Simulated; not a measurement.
# MgTe (Fm-3m): from the cell to its phonons, part 2 of 3

Wanted: phonon frequencies of MgTe (Fm-3m) and what follows from them.

DFT LDA, scalar-relativistic, plane waves, PAW; PAW set soft_1.

So far. Step 3 (Relaxing to small forces for the phonons): The forces vanish by symmetry and the pressure is -0.004 GPa, within the tolerances set. The cell now holds 24.98 Å³/atom. The relaxed cell has a = 5.846 Å (conventional setting).

### 4. Zone-centre response

The zone centre comes first: it holds the modes that light can see, as far as symmetry allows. The response to a homogeneous field gives the Born charges and the dielectric tensor.

File input.yaml:

```yaml
crystal:
  lattice:
    - [0.0, 2.9232286855, 2.9232286855]
    - [2.9232286855, 0.0, 2.9232286855]
    - [2.9232286855, 2.9232286855, 0.0]
  atoms:
    - { symbol: Mg, position: [0.0, 0.0, 0.0] }
    - { symbol: Te, position: [0.5, 0.5, 0.5] }
kpoints:
  mp_grid: { grid: [12, 12, 12] }
hamiltonian:
  xc: lda
  pseudopotentials: { kind: paw, paw: { folder: soft_1 }, xc_functional: pbe }
scf:
  occupations: { method: fixed }
output:
  eigenvalues: true
phonons:
  method: dfpt
  dielectric: true
  rigid_motions: translations
```

Started as:

```sh
$ dft run input.yaml --threads 4 --pin off --max-ram 10240MiB --backend cpu --events-out ev --progress --plain --runs-dir out
```

Numbers of over 12 decimals in the logs are rounded to 6 here.

The program printed:

```text
[...]
Crystal: 2 atoms, lattice volume = 49.960 Å³
Basis set: ecut = 420 eV, 941 PW (Γ), exchange–correlation on 60×60×60 points (8 copies of the dense FFT grid, shifted against one another)
Bands: 17, of which v1, the nominal top of the filled ones, is band 13 counted from 1 (12 counted from 0)
Symmetry: 48 space group operations
k-points: 163 of 1728 (irreducible under 8 space group operations, time reversal used)
[...]
SCF iter   1: F=—  HF=-8730.579563 eV  |F-HF|=—  |Δ(HF+E_count)|=         —  Δρ=2.51e-2  dr2=1.70e-1  ethr=3.10e-3  ⟨swp⟩=5.0  Hψ=13512  notcnv=0  defer=293
[...]
SCF iter   8: F=-8730.572554 eV  HF=-8730.572554 eV  |F-HF|=7.28e-12  |Δ(HF+E_count)|=  2.18e-11  Δρ=9.78e-8  dr2=7.94e-12  ethr=1.00e-12  ⟨swp⟩=10.9  Hψ=18492  notcnv=0
SCF 1 converged in 8 iterations: F = -8730.572554 eV  dr2 = 7.94e-12
[...]
NSCF: frozen V_eff on 92 k-points
DFPT response loops at Γ: preconditioner auto → none (the input reference at scf.mixing.eps_inf says where Resta's filter doesn't serve); β = 0.50; Broyden in place of MSR1
── the response to a field inside a basis, on 12×12×12 k-points: an SCF that follows is theirs, and a resumed run solves both again ──
Bands: 14, of which v1, the nominal top of the filled ones, is band 13 counted from 1 (12 counted from 0)
k-points: 182 of 1728 (irreducible under 12 space group operations)
[...]
Eigensolver: Dense (182 Hₖ)
SCF iter   1: F=—  HF=-8730.569204 eV  |F-HF|=—  |Δ(HF+E_count)|=         —  Δρ=1.23e-4  dr2=1.61e-6  ethr=1.00e-1
[...]
SCF iter   3: F=-8730.569205 eV  HF=-8730.569205 eV  |F-HF|=1.47e-9  |Δ(HF+E_count)|=   2.99e-7  Δρ=1.08e-5  dr2=2.58e-8  ethr=1.22e-9
SCF 1 converged in 3 iterations: F = -8730.569205 eV  dr2 = 2.58e-8
[...]
SCF converged after 8 iterations
Free energy (F): -8730.572554 eV
[...]
Internal energy: -8730.572554 eV  (E = F + TS)
E sigma→0 (E₀):  -8730.572554 eV
Fermi energy:    8.054300 eV
[...]
--- Band table (eV; the first three rows and the last of 163) ---
  k-point 0: bands = [... 9 lower, -3.7245, 8.0512, 8.0512, 8.0512, 10.3828, 14.0664, 14.0664, 14.0664]
  k-point 1: bands = [... 9 lower, -3.6620, 7.3705, 8.0045, 8.0045, 10.9135, 13.9203, 14.1929, 14.1929]
  k-point 2: bands = [... 9 lower, -3.4811, 6.1545, 7.8855, 7.8855, 11.4922, 14.0760, 14.0848, 14.0848]
  k-point 162: bands = [... 9 lower, -2.0676, 4.6033, 4.6033, 5.1377, 11.3970, 13.3889, 14.5003, 14.5003]
--- Phonons (Γ-DFPT): 2 representative perturbations + reference, on 163 of 1728 k-points (Σ response iterations 6) ---
  k mesh reduced under 8 symmetry operations, with k and −k counted as one. Each operation leaves every solved perturbation unchanged. A smaller set is not considered because the run solves the response to a homogeneous field
  ASR residual: 9.478e-5 → 0.000e0 eV/Å²; symmetrization residual: 2.583e-6 eV/Å²
  ASR residual per site (eV/Å²): 9.48e-5 3.70e-6
  Γ frequencies (cm⁻¹): 0.00 0.00 0.00 161.00 161.00 161.00
  ε∞ (high-frequency dielectric tensor):
        8.952444     0.000000     0.000000
        0.000000     8.952444    -0.000000
        0.000000    -0.000000     8.952444
  ε⁰ (static dielectric tensor: ions relaxed, cell fixed):
       22.171115     0.000000    -0.000000
        0.000000    22.171115     0.000000
       -0.000000     0.000000    22.171115
  ε⁰ − ε∞ (ionic part):
       13.218670     0.000000    -0.000000
        0.000000    13.218670     0.000000
       -0.000000     0.000000    13.218670
  softest optical mode at Γ: 161.00 cm⁻¹; the repairs (sum rule, projections) moved no ω² at Γ by more than (1.11 cm⁻¹)²
  Born effective charges Z* (e; rows j = field, columns β = displacement):
    site 0:
         2.66498    0.00000   -0.00000
         0.00000    2.66498   -0.00000
         0.00000   -0.00000    2.66498
    site 1:
        -2.66498   -0.00000    0.00000
        -0.00000   -2.66498    0.00000
        -0.00000    0.00000   -2.66498
  Z* charge neutrality: 1.025e-3 e pre-enforcement
  solved inside a basis spanned on kpoints, on 12×12×12 k-points, its susceptibility summed on 16×16×16: ε∞ is read to err by 2.6e-2, Z* by 1.7e-2 e (field_mesh: kpoints solves on kpoints); Z* is corrected for what the basis lacks
  optical modes at Γ without the LO–TO term, one row a degenerate level:
      ω (cm⁻¹)  modes    IR ((D/Å)²/amu)
        161.00      3            24.0768
  optical modes at Γ + LO–TO along q̂ = [1.0000, 0.0000, 0.0000]:
      ω (cm⁻¹)  modes    IR ((D/Å)²/amu)
        161.00      2            16.0512
        253.36      1             8.0256
  optical modes at Γ + LO–TO along q̂ = [0.0000, 1.0000, 0.0000]:
      ω (cm⁻¹)  modes    IR ((D/Å)²/amu)
        161.00      2            16.0512
        253.36      1             8.0256
  optical modes at Γ + LO–TO along q̂ = [0.0000, 0.0000, 1.0000]:
      ω (cm⁻¹)  modes    IR ((D/Å)²/amu)
        161.00      2            16.0512
        253.36      1             8.0256
```

Wall time 32 s (4 threads of Arm Neoverse V2, shared host); peak memory 1.1 GiB; 2 min of CPU time.

In the SCF lines HF is the Harris–Foulkes energy and dr2 the Hartree energy of the density residual, in eV; the loop may stop once dr2 is under the threshold and the program's other checks hold. Hψ counts applications of the Hamiltonian.

This step gave:

```
sum-rule residual before enforcement                    : 9.48e-5 eV/Å²
miss of the charge sum rule                             : 0.001025 e
estimated error of the dielectric tensor                : 0.02571
estimated error of the Born charges                     : 0.01729 e
point group                                             : m-3m
highest optical mode at the zone centre (no LO-TO term) : 161 cm⁻¹
lowest optical zone-centre mode                         : 161 cm⁻¹
mean high-frequency dielectric constant                 : 8.952
largest Born charge (third of the trace)                : 2.665 e
mean static dielectric constant                         : 22.17
top of the zone-centre spectrum with the field          : 253.4 cm⁻¹
```

Without the LO-TO term. Patterns of degenerate modes are one choice out of their space. The modes at Γ (shares of kinetic energy by element, %):

```csv
mode,frequency (cm⁻¹),symmetry,Mg %,Te %
1,0.0,acoustic,16,84
2,0.0,acoustic,16,84
3,0.0,acoustic,16,84
4,161.0,T1u,84,16
5,161.0,T1u,84,16
6,161.0,T1u,84,16
```

Displacements in mode 6 (161.0 cm⁻¹), the largest set to 1:
```
Mg1  0.00  1.00 -0.32
Te2  0.00 -0.19  0.06
```

Optical modes at the zone centre, without and with the macroscopic field of the longitudinal modes; each column is sorted by frequency, so a row need not hold one and the same mode. Modes with and without the field, by row:

```csv
rank among optical modes,no field (cm⁻¹),"q along (1, 0, 0) (cm⁻¹)"
1,161,161
2,161,161
3,161,253.4
```

Born charge (rows field, columns displacement) (e), principal values of the symmetric part by kind of site:

```csv
atom,atoms with these values,low,middle,high,mean
Mg1,1,2.67,2.67,2.67,2.67
Te2,1,-2.67,-2.67,-2.67,-2.67
```

In full for Te2:

```
-2.67  0.00  0.00
 0.00 -2.67  0.00
 0.00  0.00 -2.67
```

High-frequency dielectric tensor:

```
8.95 0.00 0.00
0.00 8.95 0.00
0.00 0.00 8.95
```

Static dielectric tensor (ions relaxed, fixed cell):

```
22.17  0.00  0.00
 0.00 22.17  0.00
 0.00  0.00 22.17
```

Transverse modes. Infrared lines, with heights relative to the strongest:

```csv
position (cm⁻¹),label,relative intensity
161,T1u,100
```

Before it was imposed, the acoustic sum rule was missed by 9.5e-5 eV/Å² and the charge sum rule by 0.0010 e. Small misses are needed for a sound result but don't prove that mesh and cutoff are converged. The lowest optical mode is real, 161 cm⁻¹.

### 5. Response at finite wavevector

Stability and thermal properties need the whole zone. Linear response on a 4×4×4 q mesh gives force constants as far as a supercell of that size would, and the tensors from the zone-centre run are typed in so that the long-range dipole term is interpolated apart.

input.yaml, the sections that differ from step 4:

```yaml
phonons:
  method: dfpt
  qmesh: [4, 4, 4]
  temperatures: { t_max: 1000, t_step: 50 }
  qpath:
    path:
      - [[0.0, 0.0, 0.0], [0.5, 0.0, 0.5], [0.625, 0.25, 0.625]]
      - [[0.375, 0.375, 0.75], [0.0, 0.0, 0.0], [0.5, 0.5, 0.5], [0.5, 0.25, 0.75], [0.5, 0.0, 0.5]]
    npoints: 10
  non_analytic_term:
    high_frequency_dielectric_tensor: [[8.9524, 0.0, 0.0], [0.0, 8.9524, 0.0], [0.0, 0.0, 8.9524]]
    born_effective_charges:
      - { species: Mg, tensor: [[2.665, 0.0, 0.0], [0.0, 2.665, 0.0], [0.0, 0.0, 2.665]] }
      - { species: Te, tensor: [[-2.665, 0.0, 0.0], [0.0, -2.665, 0.0], [0.0, 0.0, -2.665]] }
    source: "zone-centre run at this cell"
# crystal, kpoints, hamiltonian, scf, output: as in step 4
```

The program printed:

```text
[...]
Crystal: 2 atoms, lattice volume = 49.960 Å³
Basis set: ecut = 420 eV, 941 PW (Γ), exchange–correlation on 60×60×60 points (8 copies of the dense FFT grid, shifted against one another)
Bands: 17, of which v1, the nominal top of the filled ones, is band 13 counted from 1 (12 counted from 0)
Symmetry: 48 space group operations
k-points: 72 of 1728
[...]
SCF iter   1: F=—  HF=-8730.579559 eV  |F-HF|=—  |Δ(HF+E_count)|=         —  Δρ=2.51e-2  dr2=1.70e-1  ethr=3.10e-3  ⟨swp⟩=5.0  Hψ=5974  notcnv=0  defer=124
[...]
SCF iter   8: F=-8730.572554 eV  HF=-8730.572554 eV  |F-HF|=7.28e-12  |Δ(HF+E_count)|=  5.09e-11  Δρ=1.01e-7  dr2=8.09e-12  ethr=1.00e-12  ⟨swp⟩=10.7  Hψ=8087  notcnv=0
SCF 1 converged in 8 iterations: F = -8730.572554 eV  dr2 = 8.09e-12
[...]
DFPT response loops at q = (0, 0, 0) (fractional): preconditioner auto → none (the input reference at scf.mixing.eps_inf says where Resta's filter doesn't serve); β = 0.50; Broyden in place of MSR1
[...]
SCF converged after 8 iterations
Free energy (F): -8730.572554 eV
[...]
Internal energy: -8730.572554 eV  (E = F + TS)
E sigma→0 (E₀):  -8730.572554 eV
Fermi energy:    8.054300 eV
[...]
--- Band table (eV; the first three rows and the last of 72) ---
  k-point 0: bands = [... 9 lower, -3.7245, 8.0512, 8.0512, 8.0512, 10.3828, 14.0664, 14.0664, 14.0664]
  k-point 1: bands = [... 9 lower, -3.6620, 7.3705, 8.0045, 8.0045, 10.9135, 13.9203, 14.1929, 14.1929]
  k-point 2: bands = [... 9 lower, -3.4811, 6.1545, 7.8855, 7.8855, 11.4922, 14.0760, 14.0848, 14.0848]
  k-point 71: bands = [... 9 lower, -2.0676, 4.6033, 4.6033, 5.1377, 11.3970, 13.3889, 14.5003, 14.5003]
--- Phonons (Γ-DFPT): 2 representative perturbations + reference (Σ response iterations 6) ---
  ASR residual: 9.693e-5 → 0.000e0 eV/Å²; symmetrization residual: 2.748e-6 eV/Å²
  ASR residual per site (eV/Å²): 9.69e-5 2.02e-5
  Γ frequencies (cm⁻¹): 0.00 0.00 0.00 161.00 161.00 161.00
--- Phonons (arbitrary-q DFPT): 8 irreducible q on the 4×4×4 mesh ---
  q = [0.0000, 0.0000, 0.0000] (star 1, of the zone-centre solve; hermiticity 2.82e-6, symmetrization 3.66e-12): -0.00 -0.00 0.00 161.00 161.00 161.00
  q = [0.0000, 0.0000, 0.2500] (star 8, 2 solved perturbations on 936 of 1728 k-point pairs; hermiticity 1.45e-6, symmetrization 3.53e-12): 53.77 53.77 92.11 164.93 164.93 270.18
[...]
q = [0.0000, 0.2500, 0.2500] (star 6, 4 solved perturbations in 1608 linear systems a pass and spin channel, the states on 510 of 1728 k-point pairs; hermiticity 3.80e-6, symmetrization 7.22e-13): 45.69 45.69 104.88 167.54 167.54 208.79
[...]
sum rule: each row above includes the acoustic sum rule's correction from the zone centre's row sums; it moved no ω² by more than (1.04 cm⁻¹)²
  mesh force constants: q→R imaginary residual 4.53e-18; ASR residual 9.693e-5 → 0.000e0 eV/Å²; symmetrization residual 2.665e-15 eV/Å²
  interpolated dispersion: 63 rows × 6 modes
  density of states and harmonic sums: on the 20×20×20 q-mesh, interpolated from the force constants of a 4×4×4 supercell (with the dipole–dipole term of supplied tensors)
  largest difference from the sums on the solved wave vectors: F 1.07e-2 eV, S 1.47e-5 and C_V 4.00e-6 eV/K
  zero-point energy: 0.049561 eV/cell   skipped modes (ω ≤ 0): 3   left out of the sums: 6.25e-5 of the cell's modes: C_V's classical limit lies that fraction below 3 k_B per atom; for a crystal, a wire or a layer, F and S can be off by more, and a phonons.interpolated_qmesh denser along its periods is the remedy for the sampling
```

Elapsed: 3.9 min, on 4 threads; peak memory 3.3 GiB; 15 min of CPU time.

Numbers from this step:

| Quantity | Value |
| --- | --- |
| sum-rule residual before enforcement | 9.69e-5 eV/Å² |
| lowest frequency on the path | 0 cm⁻¹ |
| highest frequency on the path or at a solved wavevector | 285.2 cm⁻¹ |
| mean frequency | 133.3 cm⁻¹ |
| Debye temperature (second moment) | 273 K |
| logarithmic mean frequency | 117.7 cm⁻¹ |
| lowest mode on the q mesh (acoustic modes at Γ apart) | 39.72 cm⁻¹ |
| zero-point energy per atom | 24.78 meV |
| heat capacity at 300 K | 23.95 J/(mol atoms K) |
| vibrational entropy at 300 K | 39.72 J/(mol atoms K) |
| edges of the widest gap between branches, on path and mesh | 123.2, 157 cm⁻¹ |

Frequencies (cm⁻¹) solved at each irreducible wavevector; negative means imaginary. Frequencies by wavevector, by row:

```csv
q in reciprocal lattice units,star,mode 1,mode 2,mode 3,mode 4,mode 5,mode 6
0 0 0,1,0,0,0,161,161,161
0 0 0.25,8,53.8,53.8,92.1,164.9,164.9,270.2
0 0 -0.5,4,64.3,64.3,123.2,174.7,174.7,285.2
0 0.25 0.25,6,45.7,45.7,104.9,167.5,167.5,208.8
0 0.25 -0.5,24,63.3,89.7,93.5,169.6,181.6,209.8
0 0.25 -0.25,12,67.2,69.7,114,169.9,173.9,234.6
0 -0.5 -0.5,3,39.7,39.7,69.1,172.8,172.8,185.2
0.25 -0.5 -0.25,6,70.1,70.1,99.1,179.6,179.6,189
```

Interpolated from a 4×4×4 q mesh, with the LO-TO term (at Γ the limit along the path; where Γ stands inside the path, tables give the limit on arrival). Phonon branches along the path, in cm⁻¹:

```csv
point,branch 1,branch 2,branch 3,branch 4,branch 5,branch 6
Γ,0,0,0,161,161,253
halfway,46,46,105,168,168,209
X,40,40,69,173,173,185
halfway,50,63,72,173,180,184
U,64,75,96,174,180,195
jump to K,64,75,96,174,180,195
halfway,60,62,101,162,176,250
Γ,0,0,0,161,161,253
halfway,54,54,92,165,165,270
L,64,64,123,175,175,285
halfway,70,85,106,173,180,228
W,70,70,99,180,180,189
halfway,53,73,77,176,181,183
X,40,40,69,173,173,185
```

The phonon branches as a text plot (rows in cm⁻¹):

```
    279 |                                    *******
    267 |                                  **
    255 |**                     ***********         *
    244 |  **                  *                     *
    232 |    **              **                       *
    220 |                   *
    208 |      *           *                           *
    196 |       *        **                             **
    184 |        **********                          ************
    172 |   **** ********************        ************   *****
    160 |***    *               *************
    149 |
    137 |
    125 |                                       ****
    113 |       *          *****              **    **
    101 |      * *        *     *            *        ******
     89 |    **   **     *       *          *         **    **
     77 |   *       *  ******     **       *        **  ** ****
     65 |            *** ********         *   ********** **** ***
     53 |  *           **        *  *       **               ***
     42 |   ***********           **     ***                   **
     30 | **                        **   *
     18 | *                          *  *
      6 |*                            **
         Γ           X  U|K            Γ         L        W     X
```

(Part 2 of 3 ends here.)

[Logs are printed without paths, hosts, clocks, repeated set-up lines and the standing remarks that a program may print on its own settings, such as how far it seeks lower states.]

[Hosts, paths, dates, database ids (printed as entryN), source tags and the programs' standing remarks are cut or masked in the printed files.]
